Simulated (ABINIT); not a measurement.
# Calculated records

```json
{"subject": "Nb (Im-3m): phonons by linear response", "lattice_ang": [[-1.6554, 1.6554, 1.6554], [1.6554, -1.6554, 1.6554], [1.6554, 1.6554, -1.6554]], "atoms": [["Nb", 0.0, 0.0, 0.0]], "method": "DFT PBE, scalar-relativistic, plane waves, PseudoDojo norm-conserving pseudopotentials", "program": "ABINIT 10.8.3", "settings_of_one_run": "cutoff 37 Ha, 12×12×12 k-mesh, nonlocal form Legendre, Gaussian occupations, smearing width 0.01 Ha, tolvrs 1.00e-10, 4×4×4 q-mesh", "notes": "The database entry behind the starting cell differs from later determinations by our own check (about 0.8 % long, hydrogen-cycled sample). The program’s warnings: ASR/=0 not allowed with q/=0 => ASR reset to 0 locally \n. The imaginary part of the path lies between the solved wavevectors, so it may come from the interpolation. These are harmonic frequencies at zero temperature: anharmonic shifts and linewidths and thermal expansion are left out. In a metal the frequencies hang on the k mesh and the smearing, most of all near Kohn anomalies. Electron-phonon sums were run after this but are not shown: the interpolated spectrum has imaginary branches.", "results": {"space_group_after_relaxation": "Im-3m", "volume_per_atom": "18.1 Å³", "q_mesh": "4×4×4", "lowest_mode_on_the_q_mesh_acoustic_ones_at_the_zone_centre_apart": "75.5 cm⁻¹", "imaginary_modes_on_the_q_mesh": "none"}}
```

Wall times in the study that this comes from, which may hold more runs than are used here (ABINIT, PBE, Nb, 1 atom), on shared hosts:

| run | k-mesh | cutoff | q-mesh | hardware | wall time |
| --- | --- | --- | --- | --- | --- |
| single point | 8×8×8 | 37 Ha | – | 4 MPI ranks of Arm Neoverse V2 | 3.6 s |
| relax cell and atoms | 12×12×12 | 46 Ha | – | 4 MPI ranks of Arm Neoverse V2 | 35 s |
| single point | 12×12×12 | 37 Ha | – | 4 MPI ranks of Arm Neoverse V2 | 7.9 s |
| zone-centre linear response | 12×12×12 | 37 Ha | – | 4 MPI ranks of Arm Neoverse V2 | 16 s |
| phonons by linear response | 12×12×12 | 37 Ha | 4×4×4 | 4 MPI ranks of Arm Neoverse V2 | 25 min |
| phonon dispersion | 12×12×12 | 37 Ha | 4×4×4 | 1 thread of Arm Neoverse V2 | 0.54 s |
| phonon density of states | 12×12×12 | 37 Ha | 4×4×4 | 1 thread of Arm Neoverse V2 | 0.65 s |

Each time is that of one step. Some steps read the files of earlier runs, which need not all be listed here.

[Host names and launcher messages were left out of these logs when they were recorded.]

[Logs are printed without paths, hosts, clocks, repeated set-up lines and the standing remarks that a program may print on its own settings, such as how far it seeks lower states.]

[Hosts, paths, dates, database ids (printed as entryN), source tags and the programs' standing remarks are cut or masked in the printed files.]
